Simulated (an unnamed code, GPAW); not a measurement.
## PbI2 (model structure) sheet: optical absorption

A sheet has no bulk dielectric constant, so the results for PbI2 (model structure) are given per area. The cell was made here by substitution or stacking, whether or not such a phase is known. The cell is first relaxed with the unnamed code.

Calculated with GPAW 26.7.0; DFT, revPBE, plane-wave PAW (GPAW data sets), scalar-relativistic, RPA, optical limit.

This is a report of a sequence of runs, with most program output left out.

## 1. Set-up

The cell holds 3 atoms: 1 Pb and 2 I. Cell: a = 4.373 Å, b = 4.373 Å, c = 30.989 Å, α = 90.0°, β = 90.0°, γ = 120.0°. All Ge replaced by Pb in a single layer of GeI2. Vacuum lies along c. The height across the vacuum is the one that the program set for its solve, not the one typed.

## 2. Relaxation

The structure was built or cut out here, so it is relaxed before any spectrum is computed.

This step: DFT, revPBE, plane-wave PAW, default files, scalar-relativistic, relaxation (unnamed code).

Input file input.yaml:

```yaml
crystal:
  lattice:
    - [4.3728191019, 0.0, 0.0]
    - [-2.1864095509, 3.7869724284, 0.0]
    - [0.0, 0.0, 19.395]
  atoms:
    - { symbol: Pb, position: [0.3333333333, 0.6666666667, 0.5] }
    - { symbol: I, position: [0.0, 0.0, 0.59266836] }
    - { symbol: I, position: [0.6666666667, 0.3333333333, 0.40733164] }
  periodic: [true, true, false]
kpoints:
  mp_grid: { grid: [6, 6, 1] }
scf:
  occupations: { method: fermi_dirac, width: 0.05 }
hamiltonian:
  xc: revpbe
output:
  forces: true
  stress: true
relax:
  f_tol: 0.02
  max_steps: 50
  cell: {}
```

On the command line:

```sh
$ dft run input.yaml --threads 1 --pin off --max-ram 4096MiB --backend cpu --events-out ev --progress --plain --runs-dir out
```

Elapsed: 32 s, on 1 thread of Arm Neoverse V2, shared host; peak memory 0.65 GiB.

With the open boundary the program solves in a cell lengthened to 31.0 Å along the normal; volumes below are of that cell.

Step by step:

```csv
step,energy less that of the first step (eV),largest force component (eV/Å),volume (Å³)
1,0.0000,1.1413,513.17
2,-0.3249,0.1302,527.47
3,-0.3891,0.0001,550.91
4,-0.4388,0.0599,594.00
5,-0.4424,0.0134,609.10
6*,-0.4450,0.0133,609.10
```

Relaxation steps marked * repeat the geometry before them on a plane-wave basis chosen anew for their cell, so energy and pressure can jump there.

Forces are held to the 12 operations that the run works with; a distortion that breaks them can't arise in this run.

```csv
cell as run,before,after,change
a (Å),4.373,4.764,+8.9 %
b (Å),4.373,4.764,+8.9 %
```

The atoms that moved most (Å, along periodic axes as changes of fractional coordinates times the final cell, across vacuum about the mean position):

```csv
atom,dx,dy,dz,length
I3,0.000,0.000,-0.048,0.048
I2,0.000,0.000,0.048,0.048
```

Final coordinates:

```cif
data_structure
_symmetry_space_group_name_H-M 'P 1'
_symmetry_Int_Tables_number 1
_cell_length_a 4.7640
_cell_length_b 4.7640
_cell_length_c 30.9892
_cell_angle_alpha 90.000
_cell_angle_beta 90.000
_cell_angle_gamma 120.000
_cell_volume 609.10
loop_
_atom_site_label
_atom_site_type_symbol
_atom_site_fract_x
_atom_site_fract_y
_atom_site_fract_z
_atom_site_occupancy
Pb1 Pb 0.33333 0.66667 0.31293 1
I2 I 0.00000 0.00000 0.37247 1
I3 I 0.66667 0.33333 0.25339 1
```

The relaxation ends with a largest force component of 0.013 eV/Å.

## 3. Ground state

First the ground state: is it a metal or has it a gap?

This step: DFT, revPBE, plane-wave PAW (GPAW data sets), scalar-relativistic, ground state (GPAW 26.7.0).

The cell differs from the one that the last finished run ended in (c 30.989 → 19.395 Å).

Input file gs.py:

```python
from ase import Atoms
from ase.dft.bandgap import bandgap
from gpaw import GPAW, PW, FermiDirac

atoms = Atoms(['Pb', 'I', 'I'],
              cell=[[4.764038769715, -0.000000000029, 0.000000000000],
                    [-2.382019384832, 4.125778599202, 0.000000000000],
                    [0.000000000000, 0.000000000000, 19.395000000000]],
              scaled_positions=[[0.333333333333, 0.666666666667, 0.500000000000],
                                [1.000000000000, 0.000000000000, 0.595131607500],
                                [0.666666666667, 0.333333333333, 0.404868392500]],
              pbc=[True, True, False])
atoms.calc = GPAW(mode=PW(450), xc='revPBE', kpts={'size': (6, 6, 1), 'gamma': True},
                  occupations=FermiDirac(0.05), maxiter=150, txt='gs.txt')
print('energy (eV)', atoms.get_potential_energy())
print('Fermi level (eV)', atoms.calc.get_fermi_level())
print('valence electrons', atoms.calc.get_number_of_electrons())
print('gap (eV)', bandgap(atoms.calc, output=None)[0])
print('direct gap (eV)', bandgap(atoms.calc, direct=True, output=None)[0])
atoms.calc.write('gs.gpw')
```

On the command line:

```sh
$ OMP_NUM_THREADS=1 python gs.py
```

Read-outs, printed or worked out from the files:

| Quantity | Value |
| --- | --- |
| energy | -8.148 eV |
| Fermi energy | -2.046 eV |
| gap on the k-mesh | 2.569 eV |
| direct gap on the mesh | 2.898 eV |
| electrons | 28 |

There is a gap, 2.57 eV on this mesh (points off the mesh can give less), so no carriers' term is needed.

## 4. Bands for the response

At the fixed density, many empty bands are solved on the mesh of the response, since the spectrum sums over them.

This step: DFT, revPBE, plane-wave PAW (GPAW data sets), scalar-relativistic, bands at fixed density (GPAW 26.7.0).

Input file nscf.py:

```python
from ase.dft.bandgap import bandgap
from gpaw import GPAW, FermiDirac

calc = GPAW('gs.gpw').fixed_density(kpts={'size': (16, 16, 1), 'gamma': True}, nbands=72, convergence={'bands': 66},
                                    occupations=FermiDirac(0.001), txt='nscf.txt')
print('gap (eV)', bandgap(calc, output=None)[0])
print('direct gap (eV)', bandgap(calc, direct=True, output=None)[0])
print('top band over the Fermi level (eV)', min(calc.get_eigenvalues(kpt=k)[65] for k in range(len(calc.get_ibz_k_points()))) - calc.get_fermi_level())
calc.write('full.gpw', mode='all')
```

On the command line:

```sh
$ OMP_NUM_THREADS=1 python nscf.py
```

Read-outs, printed or worked out from the files:

| Property | Result |
| --- | --- |
| gap on the k-mesh | 2.560 eV |
| direct gap on the mesh | 2.882 eV |

## 5. Dielectric function, RPA

Transitions between filled and empty bands, summed over the zone, give the optical response, so mesh, band count and broadening shape it.

The induced potential is part of this response.

This step: DFT, revPBE, plane-wave PAW (GPAW data sets), scalar-relativistic, RPA, optical limit (GPAW 26.7.0).

Input file df.py:

```python
from gpaw.response.df import DielectricFunction

df = DielectricFunction('full.gpw', frequencies={'type': 'nonlinear', 'domega0': 0.03, 'omega2': 8},
                        ecut=50,
                        eta=0.15,
                        nbands=66,
                        truncation='2D',
                        txt='df.txt')
for direction in ['x', 'z']:
    df.get_polarizability(xc='RPA', direction=direction, filename=f'df_{direction}.csv')
```

On the command line:

```sh
$ OMP_NUM_THREADS=1 python df.py
```

This step gave:

- static polarisability along x: 2.475 Å
- strongest absorbance peak: 4.192 eV
- peak absorbance: 15.59 %

The absorbance of the free sheet, E ∥ x has structure finer than the step of the table below, so its rows give means over 0.5 eV, whole bins alone (the curve runs from 0 to 15.0 eV). Peaks (eV: height): 4.20: 15.6, 8.21: 6.63, 11.87: 8.47.

Values under the direct gap are tails of Lorentzian lines. Table of absorbance of the free sheet, E ∥ x by photon energy; means over each step:

photon energy (eV), absorbance of the free sheet, E ∥ x (%) and a bar:
```
      0.5        0.0 
      1.0        0.0 
      1.5        0.1 
      2.0        0.2 
      2.5        0.5 #
      3.0        2.5 #####
      3.5        8.7 ##################
      4.0       14.8 ##############################
      4.5       14.1 #############################
      5.0       11.4 #######################
      5.5        3.6 #######
      6.0        1.7 ###
      6.5        2.0 ####
      7.0        2.6 #####
      7.5        4.0 ########
      8.0        6.4 #############
      8.5        6.0 ############
      9.0        5.1 ##########
      9.5        5.0 ##########
     10.0        5.1 ##########
     10.5        5.3 ###########
     11.0        4.7 ##########
     11.5        5.7 ############
     12.0        6.9 ##############
     12.5        4.1 ########
     13.0        3.4 #######
     13.5        2.9 ######
     14.0        3.0 ######
     14.5        3.2 ######
```

The Im polarisability per area has structure finer than the step of the table below, so its rows give means over 0.5 eV, whole bins alone (the curve runs from 0 to 15.0 eV). Peaks (eV: height): E ∥ x 3.98: 7.12, 7.91: 1.38; E ∥ z 7.10: 0.473, 11.25: 0.405, 13.86: 0.817.

Values under the direct gap are tails of Lorentzian lines. Im polarisability per area against photon energy; means over each step:

```csv
photon energy (eV),E ∥ x (Å),E ∥ z (Å)
0.5,0.0195,4.3e-4
1.0,0.0431,8.8e-4
1.5,0.0779,0.00137
2.0,0.142,0.00198
2.5,0.309,0.00299
3.0,1.31,0.00585
3.5,4.30,0.00848
4.0,6.91,0.0195
4.5,5.80,0.0219
5.0,4.12,0.0181
5.5,1.10,0.0217
6.0,0.450,0.0383
6.5,0.495,0.110
7.0,0.606,0.393
7.5,0.877,0.235
8.0,1.35,0.237
8.5,1.19,0.181
9.0,0.929,0.201
9.5,0.875,0.235
10.0,0.852,0.336
10.5,0.845,0.355
11.0,0.709,0.399
11.5,0.833,0.379
12.0,0.984,0.287
12.5,0.542,0.373
13.0,0.428,0.504
13.5,0.348,0.737
14.0,0.341,0.804
14.5,0.353,0.765
```

The Re polarisability per area by photon energy:

```csv
photon energy (eV),E ∥ x (Å),E ∥ z (Å)
0.0,2.48,0.414
0.5,2.51,0.415
1.0,2.61,0.417
1.5,2.80,0.421
2.0,3.14,0.426
2.5,3.79,0.434
3.0,5.24,0.444
3.5,5.80,0.457
4.0,2.24,0.471
4.5,-0.935,0.477
5.0,-2.54,0.497
5.5,-2.47,0.535
6.0,-1.17,0.593
6.5,-0.343,0.695
7.0,-0.120,0.644
7.5,0.384,0.425
8.0,-0.0243,0.458
8.5,-0.358,0.468
9.0,-0.364,0.505
9.5,-0.281,0.585
10.0,-0.288,0.561
10.5,-0.288,0.514
11.0,-0.326,0.484
11.5,-0.0981,0.419
12.0,-0.715,0.502
12.5,-0.645,0.596
13.0,-0.501,0.669
13.5,-0.409,0.574
14.0,-0.309,0.371
14.5,-0.279,0.222
```

## 6. Results

- static polarisability along x: 2.48 Å
- strongest absorbance peak: 4.19 eV
- peak absorbance: 15.6 %

At this level (revPBE, RPA) the PbI2 sheet has a static in-plane polarisability of 2.48 Å and absorbs 0.3 % of green light at normal incidence. In the base run the highest peak of the absorbance is 15.6 % of normally incident light, at 4.19 eV (E ∥ x, up to 15 eV). On the mesh the gap is 2.56 eV and the least direct gap 2.88 eV, so on this mesh the band edges lie at different points. Excitons and phonon-assisted transitions are missing; revPBE gaps are as a rule too small, which pulls the onset down and the polarisability up, while the missing spin-orbit coupling works the other way with such heavy atoms. Spin-orbit coupling is left out although heavy atoms are present. The sum runs over mesh points, so small or evenly spaced maxima can still be ripples of the mesh. GPAW gives the polarisability directly, with the Coulomb interaction cut off across the sheet. The mesh misses the corner K of the hexagonal zone, so gaps read from it can be too wide where band edges lie there.

[Machine, clock and banner lines and Python warnings are left out of the logs.]

[Logs are printed without paths, hosts, clocks, repeated set-up lines and the standing remarks that a program may print on its own settings, such as how far it seeks lower states.]

[Hosts, paths, dates, database ids (printed as entryN), source tags and the programs' standing remarks are cut or masked in the printed files.]
